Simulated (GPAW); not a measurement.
AlP (F-43m): refractive index against wavelength

The refractive index of AlP (F-43m) below the direct gap (3.34 eV on the mesh) is read from one computed spectrum, n = √(Re ε).

Cell: a, b, c = 3.854, 3.854, 3.854 Å (primitive vectors), 2 atoms.

Method: GPAW 26.7.0, PBE, RPA, k-mesh 16×16×16, local fields up to 50 eV, Lorentzian half width 0.15 eV.

Launch of the response step: `OMP_NUM_THREADS=1 python df.py`. The run took 33 s, its band step included, on 1 thread of Arm Neoverse V2 (shared host).

| wavelength (nm) | photon energy E (eV) | n |
| --- | --- | --- |
| 1550 | 0.800 | 2.7824 |
| 1310 | 0.946 | 2.7954 |
| 1064 | 1.165 | 2.8197 |
| 850 | 1.459 | 2.8622 |
| 700 | 1.771 | 2.9226 |
| 633 | 1.959 | 2.9680 |
| 532 | 2.331 | ? |

In the single-oscillator model n² − 1 = E₀E_d/(E₀² − E²), so 1/(n² − 1) = E₀/E_d − E²/(E₀E_d) is linear in E².

Working, on the rows shown:

| x = E² (eV²) | y = 1/(n² − 1) |
| --- | --- |
| 0.639837 | 0.148329 |
| 0.895757 | 0.146751 |
| 1.35784 | 0.14387 |
| 2.12762 | 0.13904 |
| 3.13716 | 0.132598 |
| 3.83641 | 0.128057 |

Means: x̄ = 1.9991, ȳ = 0.13977. Σ(x − x̄)(y − ȳ) = -0.05174, Σ(x − x̄)² = 8.164. Slope = -0.05174 / 8.164 = -0.006338; intercept = ȳ − slope · x̄ = 0.15245. Turned back into n, the line misses the rows shown by at most 0.00074.

Task: Fill in the last column of the withheld row.

Result: At x = 5.4314 the line gives y = 0.11802, that is 3.0779. The run gave 3.0843, so the extrapolation is off by 0.0064, 2 % of the range in the table.

Refitted with all rows, the slope is -0.006427 and the intercept 0.15259. These give E₀ = √(intercept/−slope) = 4.87 eV and E_d = E₀/intercept = 31.9 eV; E₀ is 1.5 times the direct gap. The electronic limit at long wavelengths, without lattice vibrations, is n = √(1 + 1/intercept) = 2.748. The cell comes from an older database entry, whose edges can be off by a per cent or so. Excitons are left out; PBE gaps are as a rule too small. The values come from a sum over the points of one k-mesh and carry its error, which grows as the direct gap shrinks.
